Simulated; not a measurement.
## Collinear magnetic orders of Eu in P-6m2, not its usual structure

Wanted: the moments of Eu in P-6m2, not its usual structure and the energy of each order that was tried.

Program: an electronic-structure code. Level of theory: LDA with U = 6 eV on Eu f; plane-wave spin-polarised DFT, collinear, default PAW files, self-consistent single point. Results are calculated unless marked as measured.

This is not the structure that Eu takes at ambient pressure and room temperature (bcc); it is a model or a phase of other conditions.

### Step 1. Starting point

Symmetry: P-6m2, No. 187, hexagonal system. Conventional cell: a = 3.983 Å, b = 3.983 Å, c = 12.766 Å, α = 90.00°, β = 90.00°, γ = 120.00°. Eu has 12 Eu at 3.93 to 3.98 Å nearest. Eu has 12 Eu at 3.94 to 3.98 Å nearest. Nearest to Eu lie 12 Eu at 3.93 to 3.98 Å.

### Step 2. Run 1 (ferro ++++)

The first start has every moment pointing the same way.

The input, input.yaml:

```yaml
crystal:
  lattice:
    - [3.983096492, 0.0, 0.0]
    - [-1.991548246, 3.4494627478, 0.0]
    - [0.0, 0.0, 12.76623735]
  atoms:
    - { symbol: Eu, position: [0.0, 0.0, 0.74977236], spin: 7.0 }
    - { symbol: Eu, position: [0.33333333, 0.66666667, 0.0], spin: 7.0 }
    - { symbol: Eu, position: [0.0, 0.0, 0.25022764], spin: 7.0 }
    - { symbol: Eu, position: [0.66666667, 0.33333333, 0.5], spin: 7.0 }
magnetization:
  spin_polarized: true
kpoints:
  mp_grid: { grid: [12, 12, 4] }
hamiltonian:
  xc: lda
  hubbard:
    sites: [{ species: Eu, l: f, u_eff: 6.0 }]
    projectors: ortho-atomic
scf:
  occupations: { method: fermi_dirac, width: 0.1 }
  lower_state_search: "off"
checkpoint:
  write: ground.run
  compress: false
  write_wavefunctions: false
  write_every: 100000
```

Launch:

```bash
$ dft run input.yaml --threads 4 --pin off --max-ram 8192MiB --backend cpu --events-out ev --progress --plain --runs-dir out
```

Numbers of over 12 decimals in the logs are rounded to 6 here.

Log:

```text
band count auto-derived: 59, from the close of a first SCF at 58 (N_el = 68.0; filled up to band 34; 58 by the electrons, moments and atoms)
Engine: dft, aarch64-unknown-linux-gnu
Pseudopotentials: kind: paw
Pseudopotential: Eu, paw, valence charge 17, recommended cutoff 420 eV (normal), Eu.paw
Functional definition: SPW92
  exchange = slater_x
  correlation = pw_c
Crystal: 4 atoms, lattice volume = 175.402 Å³
Basis set: ecut = 420 eV, 3451 PW (Γ)
Bands: 58, of which v1, the nominal top of the filled ones, is band 34 counted from 1 (33 counted from 0)
Symmetry: 12 space group operations
Space group: P-6m2 (ITA 187), of the structure as read, at distance tolerance 5.6e-5 Å
Magnetic group: BNS 187.209 (UNI 1439), of the structure as read, at distance tolerance 5.6e-5 Å
k-points: 57 of 576 (time reversal used)
Non-local potential: Eu, projectors of the file, l = 0: 3, l = 1: 2, l = 2: 2, l = 3: 3
PAW form: soft (Blöchl's): semilocal exchange-correlation on the pseudo side does not see the compensation charge
PAW frozen core: Eu, regenerated for the run's functional, and the local potential with it (the file was generated under x = pbe(κ = 0.804, μ = 0.219515), c = pbe(β = 0.066725))
PAW one-centre angular grid: Eu, 590 points (default); XC on 64 Gauss nodes
Initial density: superposition of atomic densities (chi_scale 0.1, normalization cell)
Starting moments: Σ|m| = 28 μB on 4 of 4 sites
Initial wavefunctions: pseudopotential atomic-orbital guess
Functional: x = slater, c = lda
SCF iter   1: F=—  HF=-34255.999695 eV  |F-HF|=—  |Δ(HF+E_count)|=         —  Δρ=3.16e-1 (↑3.16e-1 ↓2.32e-1)  dr2=1.14e1  dr2_m=1.20e2  M=31.939 μB ∫|m|=31.939 μB  β_m=1.00  ethr=3.10e-3  ⟨swp⟩=5.3  Hψ=23036  notcnv=0
preconditioner: auto → Kerker (q_TF=auto, 2.330 Å⁻¹)  [metal: Δε(μ)=0.004 eV  Ē_g=10.510 eV  σ=0.100 eV  W_gap=0.01  n_scr=38 (ndim 8)  ℏωp=19.4 eV  f_vac=0.000  D(μ)=5.86/eV (n_scr^D=50)]
spin=Collinear: Kerker preconditioning applied to the charge; magnetization (m = ρ↑ − ρ↓) channel mixes plain (no charge-response kernel on spin).
SCF iter   2: F=—  HF=-34226.980831 eV  |F-HF|=—  |Δ(HF+E_count)|=    2.90e1  Δρ=5.70e-2 (↑5.70e-2 ↓1.93e-2)  dr2=2.64e0  dr2_m=2.21e0  M=31.118 μB ∫|m|=31.118 μB  β_m=1.00  ethr=3.10e-3  ⟨swp⟩=5.1  Hψ=19365  notcnv=0  defer=467
SCF iter   3: F=—  HF=-34238.725911 eV  |F-HF|=—  |Δ(HF+E_count)|=    1.17e1  Δρ=1.23e-2 (↑1.23e-2 ↓4.40e-3)  dr2=4.34e-1  dr2_m=4.39e-2  M=30.536 μB ∫|m|=30.536 μB  β_m=1.00  ethr=3.10e-3  ⟨swp⟩=6.8  Hψ=25372  notcnv=0  defer=551
SCF iter   4: F=—  HF=-34248.761056 eV  |F-HF|=—  |Δ(HF+E_count)|=    1.00e1  Δρ=8.26e-3 (↑8.26e-3 ↓3.23e-3)  dr2=4.51e-2  dr2_m=4.46e-2  M=30.229 μB ∫|m|=30.229 μB  β_m=0.30  ethr=6.39e-4  ⟨swp⟩=6.6  Hψ=22193  notcnv=0  defer=680
SCF iter   5: F=—  HF=-34256.635404 eV  |F-HF|=—  |Δ(HF+E_count)|=    7.87e0  Δρ=5.10e-3 (↑4.98e-3 ↓5.10e-3)  dr2=7.99e-3  dr2_m=3.71e-2  M=30.127 μB ∫|m|=30.127 μB  β_m=0.30  ethr=6.63e-5  ⟨swp⟩=4.3  Hψ=17666  notcnv=0  defer=543
SCF iter   6: F=—  HF=-34259.254336 eV  |F-HF|=—  |Δ(HF+E_count)|=    2.62e0  Δρ=6.38e-3 (↑6.38e-3 ↓4.59e-3)  dr2=7.69e-3  dr2_m=4.55e-2  M=30.051 μB ∫|m|=30.051 μB  β_m=0.30  ethr=1.17e-5  ⟨swp⟩=5.4  Hψ=16964  notcnv=0  defer=585
SCF iter   7: F=—  HF=-34260.381028 eV  |F-HF|=—  |Δ(HF+E_count)|=    1.13e0  Δρ=4.39e-3 (↑3.38e-3 ↓4.39e-3)  dr2=1.87e-3  dr2_m=2.39e-2  M=30.018 μB ∫|m|=30.018 μB  β_m=0.30  ethr=1.13e-5  ⟨swp⟩=3.8  Hψ=14279  notcnv=0  defer=522
SCF iter   8: F=—  HF=-34260.858736 eV  |F-HF|=—  |Δ(HF+E_count)|=   4.78e-1  Δρ=3.62e-3 (↑3.20e-3 ↓3.62e-3)  dr2=4.24e-4  dr2_m=1.86e-2  M=29.987 μB ∫|m|=29.987 μB  β_m=0.30  ethr=2.75e-6  ⟨swp⟩=3.8  Hψ=13650  notcnv=0  defer=519
SCF iter   9: F=—  HF=-34261.095069 eV  |F-HF|=—  |Δ(HF+E_count)|=   2.36e-1  Δρ=3.62e-3 (↑3.62e-3 ↓2.65e-3)  dr2=1.55e-3  dr2_m=1.57e-2  M=29.959 μB ∫|m|=29.959 μB  β_m=0.30  ethr=6.24e-7  ⟨swp⟩=4.9  Hψ=16383  notcnv=0  defer=497
SCF iter  10: F=—  HF=-34261.212052 eV  |F-HF|=—  |Δ(HF+E_count)|=   1.17e-1  Δρ=2.22e-3 (↑2.05e-3 ↓2.22e-3)  dr2=1.13e-4  dr2_m=7.33e-3  M=29.948 μB ∫|m|=29.948 μB  β_m=0.30  ethr=6.24e-7  ⟨swp⟩=3.8  Hψ=14897  notcnv=0  defer=458
[...]
spin-set hold released at iteration 10 (site moments contracting): the magnetisation degrees of freedom join the quasi-Newton model from the next iteration; the mixer history was flushed
SCF iter  11: F=—  HF=-34261.272173 eV  |F-HF|=—  |Δ(HF+E_count)|=   6.01e-2  Δρ=1.78e-3 (↑1.57e-3 ↓1.78e-3)  dr2=1.46e-4  dr2_m=4.49e-3  M=29.935 μB ∫|m|=29.935 μB  β_m=0.65  ethr=1.67e-7  ⟨swp⟩=2.7  Hψ=13572  notcnv=0  defer=454
SCF iter  12: F=—  HF=-34261.333935 eV  |F-HF|=—  |Δ(HF+E_count)|=   6.18e-2  Δρ=5.80e-4 (↑5.80e-4 ↓2.58e-4)  dr2=1.42e-4  dr2_m=2.78e-4  M=29.890 μB ∫|m|=29.890 μB  β_m=0.69  ethr=1.67e-7  ⟨swp⟩=3.9  Hψ=17839  notcnv=0  defer=462
SCF iter  13: F=—  HF=-34261.333917 eV  |F-HF|=—  |Δ(HF+E_count)|=   1.86e-5  Δρ=1.46e-4 (↑8.43e-5 ↓1.46e-4)  dr2=2.69e-5  dr2_m=1.61e-5  M=29.887 μB ∫|m|=29.887 μB  β_m=0.68  ethr=1.67e-7  ⟨swp⟩=2.2  Hψ=11478  notcnv=0  defer=451
SCF iter  14: F=—  HF=-34261.333928 eV  |F-HF|=—  |Δ(HF+E_count)|=   1.11e-5  Δρ=5.55e-5 (↑5.08e-5 ↓5.55e-5)  dr2=1.65e-6  dr2_m=4.37e-6  M=29.882 μB ∫|m|=29.882 μB  β_m=0.84  ethr=3.96e-8  ⟨swp⟩=2.5  Hψ=10955  notcnv=0  defer=449
SCF iter  15: F=—  HF=-34261.333936 eV  |F-HF|=—  |Δ(HF+E_count)|=   7.89e-6  Δρ=1.91e-5 (↑1.58e-5 ↓1.91e-5)  dr2=5.54e-7  dr2_m=4.25e-7  M=29.878 μB ∫|m|=29.878 μB  β_m=0.92  ethr=2.42e-9  ⟨swp⟩=2.5  Hψ=10406  notcnv=0  defer=448
SCF iter  16: F=-34261.333937 eV  HF=-34261.333937 eV  |F-HF|=4.74e-8  |Δ(HF+E_count)|=   1.43e-6  Δρ=5.12e-6 (↑5.12e-6 ↓2.67e-6)  dr2=5.59e-8  dr2_m=1.73e-8  M=29.875 μB ∫|m|=29.875 μB  ethr=1.47e-10  ⟨swp⟩=28.1  Hψ=56411  notcnv=0
SCF 1, on 58 bands, converged in 16 iterations: F = -34261.333937 eV; the run's SCF on all bands comes behind
  greatest PAW one-centre occupation: 1.001 electrons in one spin orbital (limit 2), on the Eu atom at site 3 (counted from 0), in its partial waves of l = 0
The result of the SCF on 58 bands, without forces or a stress, told ahead of the SCF on all bands, whose result is the run's:
SCF converged after 16 iterations
Magnetization: 29.8752 μB (48.9376 up, 19.0624 down)
Absolute magnetization: 29.8752 μB (∫|ρ↑−ρ↓|, with the PAW one-centre terms)
Spin contamination: 0.0165 ħ² per cell (⟨S²⟩ above its minimum at these occupations)
Per-site moments (μB) at R_I (Å): [(7.225411, 1.621700), (7.220026, 1.623645), (7.225411, 1.621700), (7.220379, 1.621700)]
Free energy (F): -34261.333937 eV
Harris-Foulkes:  -34261.333937 eV  (|F-HF|=4.74e-8)
Internal energy: -34261.151955 eV  (E = F + TS)
E sigma→0 (E₀):  -34261.242946 eV
Entropy (-TS):   -0.181982 eV (-45.495 meV/atom)
Fermi energy:    8.350106 eV
--- Per-component energies (eV) ---
  E_band       = -271.316671
  E_kinetic    = 1387.948495
  E_local      = -8859.600373  (includes V_loc(G=0)·N_el)
  E_nonlocal   = 1963.263052
  E_hartree    = 3526.650112
  E_xc         = -689.827040
  E_vxc        = -793.410292  (∫ρ·V_xc dr)
  E_hubbard    = 0.466303  (on-site DFT+U / exact-exchange correction)
  E_vhub       = -82.613970  (the Hubbard potential's part of the band-sum identity)
  E_paw        = -24778.079487  (= ΣΔE_a)
  E_vpaw       = -940.208959  (= ΣTr[D̂ρ^β])
  E_aug_tail   = -0.000001  (compensation charges beyond the density's cutoff)
  E_ewald      = -6816.512571
  E_core_change = 4.539554  (= ΣΔE_core)
  E_smearing   = -0.181982  (= −TS)
  E_closure    = 0.000000  (closes the sum)
  Σ components = -34261.333937   (vs F -34261.333937, Δ=0.00e0)
--- Band table (eV; the first three rows and the last of 114) ---
  k-point 0 ↑: bands = [... 30 lower, 5.9262, 5.9262, 5.9276, 5.9276, 5.9638, 5.9638, 5.9662, 5.9667, ... 20 higher]
  k-point 1 ↑: bands = [... 30 lower, 5.9129, 5.9154, 5.9154, 5.9324, 5.9615, 5.9773, 5.9773, 5.9812, ... 20 higher]
  k-point 2 ↑: bands = [... 30 lower, 5.8994, 5.8994, 5.9459, 5.9473, 5.9933, 5.9933, 5.9934, 5.9934, ... 20 higher]
  k-point 56 ↓: bands = [... 30 lower, 12.5231, 12.5277, 13.7305, 13.7314, 13.8083, 13.8119, 14.2469, 14.2554, ... 20 higher]
Bands: 59, of which v1, the nominal top of the filled ones, is band 34 counted from 1 (33 counted from 0)
Initial density: handed on by an earlier stage of this run
Starting moments: Σ|m| = 28 μB on 4 of 4 sites; this step starts from the density that it was given
iter 1 solved again at ethr=1.90e-7 eV; its pass at ethr=3.10e-3 eV (dr2=1.29e-4 eV) is discarded
SCF iter   1: F=—  HF=-34261.333936 eV  |F-HF|=—  |Δ(HF+E_count)|=         —  Δρ=5.37e-6 (↑5.37e-6 ↓2.68e-6)  dr2=5.96e-8  dr2_m=1.87e-8  M=29.875 μB ∫|m|=29.875 μB  β_m=0.30  ethr=1.90e-7  ⟨swp⟩=6.3  Hψ=54246  notcnv=0
eigensolver tolerance schedule: the retry pair's looser diagonalisation over-reported the residual by 2168.76 of it (diagonalisation noise at 0.15 of the residual, at the tolerance the schedule requests for it); recorded, not acted on — ethr = c·dr2/N_el stays at c = 1.0e-1
preconditioner: auto → Kerker (q_TF=auto, 2.330 Å⁻¹)  [metal: Δε(μ)=0.012 eV  Ē_g=13.506 eV  σ=0.100 eV  W_gap=0.03  n_scr=38 (ndim 8)  ℏωp=21.7 eV  f_vac=0.000  D(μ)=5.64/eV (n_scr^D=50)]
spin=Collinear: Kerker preconditioning applied to the charge; magnetization (m = ρ↑ − ρ↓) channel mixes plain (no charge-response kernel on spin).
SCF iter   2: F=—  HF=-34261.333937 eV  |F-HF|=—  |Δ(HF+E_count)|=   1.25e-6  Δρ=2.73e-6 (↑2.73e-6 ↓2.05e-6)  dr2=2.28e-8  dr2_m=6.79e-9  M=29.875 μB ∫|m|=29.875 μB  β_m=0.38  ethr=8.76e-11  ⟨swp⟩=10.3  Hψ=32023  notcnv=0
SCF iter   3: F=-34261.333937 eV  HF=-34261.333937 eV  |F-HF|=1.46e-10  |Δ(HF+E_count)|=   4.71e-9  Δρ=1.36e-6 (↑1.36e-6 ↓1.33e-6)  dr2=1.16e-8  dr2_m=1.79e-9  M=29.875 μB ∫|m|=29.875 μB  ethr=3.35e-11  ⟨swp⟩=1.0  Hψ=16012  notcnv=0
SCF 2 converged in 3 iterations: F = -34261.333937 eV  dr2 = 1.16e-8
SCF converged after 19 iterations (16 of them on 58 bands)
Magnetization: 29.8750 μB (48.9375 up, 19.0625 down)
Absolute magnetization: 29.8750 μB (∫|ρ↑−ρ↓|, with the PAW one-centre terms)
Spin contamination: 0.0165 ħ² per cell (⟨S²⟩ above its minimum at these occupations)
Per-site moments (μB) at R_I (Å): [(7.225407, 1.621700), (7.219999, 1.623645), (7.225407, 1.621700), (7.220358, 1.621700)]
Free energy (F): -34261.333937 eV
Harris-Foulkes:  -34261.333937 eV  (|F-HF|=1.46e-10)
Internal energy: -34261.151956 eV  (E = F + TS)
E sigma→0 (E₀):  -34261.242947 eV
Entropy (-TS):   -0.181981 eV (-45.495 meV/atom)
Fermi energy:    8.350107 eV
--- Per-component energies (eV) ---
  E_band       = -271.316789
  E_kinetic    = 1387.948599
  E_local      = -8859.601202  (includes V_loc(G=0)·N_el)
  E_nonlocal   = 1963.262872
  E_hartree    = 3526.650758
  E_xc         = -689.827041
  E_vxc        = -793.410287  (∫ρ·V_xc dr)
  E_hubbard    = 0.466302  (on-site DFT+U / exact-exchange correction)
  E_vhub       = -82.613949  (the Hubbard potential's part of the band-sum identity)
  E_paw        = -24778.079226  (= ΣΔE_a)
  E_vpaw       = -940.206744  (= ΣTr[D̂ρ^β])
  E_aug_tail   = -0.000001  (compensation charges beyond the density's cutoff)
  E_ewald      = -6816.512571
  E_core_change = 4.539554  (= ΣΔE_core)
  E_smearing   = -0.181981  (= −TS)
  E_closure    = 0.000000  (closes the sum)
  Σ components = -34261.333937   (vs F -34261.333937, Δ=0.00e0)
--- Band table (eV; the first three rows and the last of 114) ---
  k-point 0 ↑: bands = [... 30 lower, 5.9261, 5.9261, 5.9277, 5.9277, 5.9637, 5.9637, 5.9662, 5.9668, ... 21 higher]
  k-point 1 ↑: bands = [... 30 lower, 5.9128, 5.9155, 5.9155, 5.9324, 5.9615, 5.9772, 5.9772, 5.9813, ... 21 higher]
  k-point 2 ↑: bands = [... 30 lower, 5.8994, 5.8994, 5.9460, 5.9472, 5.9933, 5.9933, 5.9934, 5.9934, ... 21 higher]
  k-point 56 ↓: bands = [... 30 lower, 12.5231, 12.5277, 13.7305, 13.7314, 13.8084, 13.8119, 14.2469, 14.2554, ... 21 higher]
Occupation matrices written to <dir>
```

It took 91 s on 4 threads of Arm Neoverse V2, shared host; peak memory 1.2 GiB.

In the SCF lines HF is the Harris–Foulkes energy and dr2 the Hartree energy of the density residual, in eV; the loop may stop once dr2 is under the threshold and the program's other checks hold. Hψ counts applications of the Hamiltonian.

Site moment by atom:

```csv
atom,site moment (μB)
Eu1,7.23
Eu2,7.22
Eu3,7.23
Eu4,7.22
```

The run ends ferromagnetic, with moments up to 7.23 μB.

### Step 3. Start 2: antiferro +−+−

Now an order with opposed moments, at the same cutoff and smearing.

input.yaml, the sections that differ from step 2:

```yaml
crystal:
  lattice:
    - [3.983096492, 0.0, 0.0]
    - [-1.991548246, 3.4494627478, 0.0]
    - [0.0, 0.0, 12.76623735]
  atoms:
    - { symbol: Eu, position: [0.0, 0.0, 0.74977236], spin: 7.0 }
    - { symbol: Eu, position: [0.33333333, 0.66666667, 0.0], spin: -7.0 }
    - { symbol: Eu, position: [0.0, 0.0, 0.25022764], spin: 7.0 }
    - { symbol: Eu, position: [0.66666667, 0.33333333, 0.5], spin: -7.0 }
# magnetization, kpoints, hamiltonian, scf, checkpoint: as in step 2
```

Log:

```text
[...]
Crystal: 4 atoms, lattice volume = 175.402 Å³
Basis set: ecut = 420 eV, 3451 PW (Γ)
Bands: 58, of which v1, the nominal top of the filled ones, is band 34 counted from 1 (33 counted from 0)
Symmetry: 12 space group operations
[...]
k-points: 57 of 576 (time reversal used)
[...]
Starting moments: Σ|m| = 28 μB on 4 of 4 sites
Starting magnetic order: compensated ferrimagnet; no operation exchanges its spin sublattices
[...]
SCF iter   1: F=—  HF=-34255.883040 eV  |F-HF|=—  |Δ(HF+E_count)|=         —  Δρ=2.78e-1 (↑2.77e-1 ↓2.78e-1)  dr2=1.13e1  dr2_m=1.21e2  M=0.052 μB ∫|m|=30.013 μB  β_m=1.00  ethr=3.10e-3  ⟨swp⟩=5.7  Hψ=26357  notcnv=0  defer=1
[...]
SCF iter  14: F=-34261.231567 eV  HF=-34261.231567 eV  |F-HF|=7.28e-12  |Δ(HF+E_count)|=   2.78e-8  Δρ=3.99e-7 (↑3.99e-7 ↓3.68e-7)  dr2=6.99e-10  dr2_m=1.60e-10  M=0.068 μB ∫|m|=28.917 μB  ethr=6.56e-11  ⟨swp⟩=5.3  Hψ=16555  notcnv=0
SCF 1, on 58 bands, converged in 14 iterations: F = -34261.231567 eV; the run's SCF on all bands comes behind
[...]
SCF converged after 14 iterations
Magnetization: 0.0677 μB (34.0338 up, 33.9662 down)
Absolute magnetization: 28.9171 μB (∫|ρ↑−ρ↓|, with the PAW one-centre terms)
[...]
Per-site moments (μB) at R_I (Å): [(7.106776, 1.621700), (-7.090412, 1.623645), (7.106776, 1.621700), (-7.089367, 1.621700)]
Free energy (F): -34261.231567 eV
[...]
Internal energy: -34261.067959 eV  (E = F + TS)
E sigma→0 (E₀):  -34261.149763 eV
Entropy (-TS):   -0.163608 eV (-40.902 meV/atom)
Fermi energy:    8.404005 eV
[...]
--- Band table (eV; the first three rows and the last of 114) ---
  k-point 0 ↑: bands = [... 30 lower, 5.9922, 6.0577, 6.0577, 7.1033, 9.5137, 9.5755, 10.0460, 10.2932, ... 20 higher]
  k-point 1 ↑: bands = [... 30 lower, 6.0577, 6.0577, 6.2866, 7.0110, 9.4665, 9.4882, 10.2198, 10.3190, ... 20 higher]
  k-point 2 ↑: bands = [... 30 lower, 6.0577, 6.0577, 6.7251, 6.7273, 9.4175, 9.4281, 10.3754, 10.3754, ... 20 higher]
  k-point 56 ↓: bands = [... 30 lower, 8.2984, 8.2993, 8.4631, 8.4634, 8.5353, 8.5364, 8.6245, 8.6248, ... 20 higher]
Of that result alone: the search or the solves at the SCF's close seem to have found levels that the self-consistency loop had missed (the run counts 1). By its estimate they hold under 1e-12 electrons; where the run keeps them, the occupations were computed again with them
Bands: 59, of which v1, the nominal top of the filled ones, is band 34 counted from 1 (33 counted from 0)
[...]
SCF iter   3: F=-34261.231567 eV  HF=-34261.231567 eV  |F-HF|=4.37e-11  |Δ(HF+E_count)|=  1.46e-11  Δρ=2.93e-7 (↑2.90e-7 ↓2.93e-7)  dr2=3.99e-10  dr2_m=6.77e-11  M=0.068 μB ∫|m|=28.917 μB  ethr=1.00e-12  ⟨swp⟩=1.4  Hψ=16052  notcnv=0
SCF 2 converged in 3 iterations: F = -34261.231567 eV  dr2 = 3.99e-10
SCF converged after 17 iterations (14 of them on 58 bands)
Magnetization: 0.0677 μB (34.0338 up, 33.9662 down)
Absolute magnetization: 28.9171 μB (∫|ρ↑−ρ↓|, with the PAW one-centre terms)
[...]
Per-site moments (μB) at R_I (Å): [(7.106776, 1.621700), (-7.090412, 1.623645), (7.106776, 1.621700), (-7.089368, 1.621700)]
Free energy (F): -34261.231567 eV
[...]
Internal energy: -34261.067959 eV  (E = F + TS)
E sigma→0 (E₀):  -34261.149763 eV
Entropy (-TS):   -0.163608 eV (-40.902 meV/atom)
Fermi energy:    8.404005 eV
[...]
--- Band table (eV; the first three rows and the last of 114) ---
  k-point 0 ↑: bands = [... 30 lower, 5.9921, 6.0577, 6.0577, 7.1033, 9.5137, 9.5755, 10.0460, 10.2932, ... 21 higher]
  k-point 1 ↑: bands = [... 30 lower, 6.0577, 6.0577, 6.2866, 7.0110, 9.4665, 9.4882, 10.2198, 10.3190, ... 21 higher]
  k-point 2 ↑: bands = [... 30 lower, 6.0577, 6.0577, 6.7251, 6.7273, 9.4175, 9.4281, 10.3754, 10.3754, ... 21 higher]
  k-point 56 ↓: bands = [... 30 lower, 8.2984, 8.2993, 8.4631, 8.4634, 8.5353, 8.5364, 8.6245, 8.6248, ... 21 higher]
Occupation matrices written to <dir>
```

Wall time 76 s (4 threads); peak memory 1.3 GiB; 5 min of CPU time.

Site moment by atom:

```csv
atom,site moment (μB)
Eu1,7.11
Eu2,-7.09
Eu3,7.11
Eu4,-7.09
```

The run ends antiferromagnetic, with moments up to 7.11 μB, 25.6 meV an atom above the first run in free energy.

### Step 4. Start 3: antiferro q=(0,1/2,1/2) +−+−+−−+

Wavevectors q are in fractions of the reciprocal vectors of the first cell as typed.

This order needs a doubled cell of 8 atoms.

input.yaml, the sections that differ from step 3:

```yaml
crystal:
  lattice:
    - [3.983096492, 0.0, 0.0]
    - [-3.983096492, 6.8989254956, 0.0]
    - [-1.991548246, 3.4494627478, 12.76623735]
  atoms:
    - { symbol: Eu, position: [0.0, 0.62511382, 0.74977236], spin: 7.0 }
    - { symbol: Eu, position: [0.0, 0.12511382, 0.74977236], spin: -7.0 }
    - { symbol: Eu, position: [0.33333333, 0.333333335, 0.0], spin: 7.0 }
    - { symbol: Eu, position: [0.33333333, 0.833333335, 0.0], spin: -7.0 }
    - { symbol: Eu, position: [0.0, 0.87488618, 0.25022764], spin: 7.0 }
    - { symbol: Eu, position: [0.0, 0.37488618, 0.25022764], spin: -7.0 }
    - { symbol: Eu, position: [0.66666667, 0.916666665, 0.5], spin: -7.0 }
    - { symbol: Eu, position: [0.66666667, 0.416666665, 0.5], spin: 7.0 }
kpoints:
  mp_grid: { grid: [11, 11, 11] }
# magnetization, hamiltonian, scf, checkpoint: as in step 3
```

Log:

```text
Engine: dft, aarch64-unknown-linux-gnu
Pseudopotentials: kind: paw
Pseudopotential: Eu, paw, valence charge 17, recommended cutoff 420 eV (normal), Eu.paw
Functional definition: SPW92
  exchange = slater_x
  correlation = pw_c
Error: memory limit exceeded: the `cold-start seed` phase needs 14.34 GiB against the run's memory maximum of 8.00 GiB; largest carriers: wavefunctions 8.68 GiB, hubbard atomic tables 5.09 GiB, unmodelled-tail allowance 0.36 GiB, plane-wave basis 0.15 GiB, ion tables 0.05 GiB; a later phase of this entry needs more than this one; wavefunction blocks cannot be spilled: the DFT+U terms tabulate every k-point at once
with nothing else changed it takes a maximum of at least 14.35 GiB, with nothing to spare, and 15.78 GiB leaves up to a tenth: --max-ram 15.78GiB where that set the maximum, else more of the term that did, and with no share typed, where 15.78 GiB is over 0.88 of the host's memory or its container's limit, a share of 0.88 or more that holds the maximum too (--max-ram-frac F), where one does; The budget is ten eleventh [...]
```

Run time: 22 s. Hardware: 4 threads; peak memory 5.5 GiB.

The program refused the input before any cycle.

The program's message: “Error: memory limit exceeded: the `cold-start seed` phase needs 14.34 GiB against the run's memory maximum of 8.00 GiB; largest carriers: wavefunctions 8.68 GiB, hubbard atomic tables 5.09 GiB, unmode …”

The program's reason: memory limit exceeded: the `cold-start seed` phase needs 14.34 GiB against the run's memory maximum of 8.00 GiB.

(Part 1 of 2 ends here.)

[Logs and program files are shortened in this print: banners, set-up blocks, solver, clock and traceback lines can be left out without a mark of their own.]

[Logs are printed without paths, hosts, clocks, repeated set-up lines and the standing remarks that a program may print on its own settings, such as how far it seeks lower states.]

[Hosts, paths, dates, database ids (printed as entryN), source tags and the programs' standing remarks are cut or masked in the printed files.]

[Where a cell is said to come from a database of computed structures, the database is the Materials Project.]
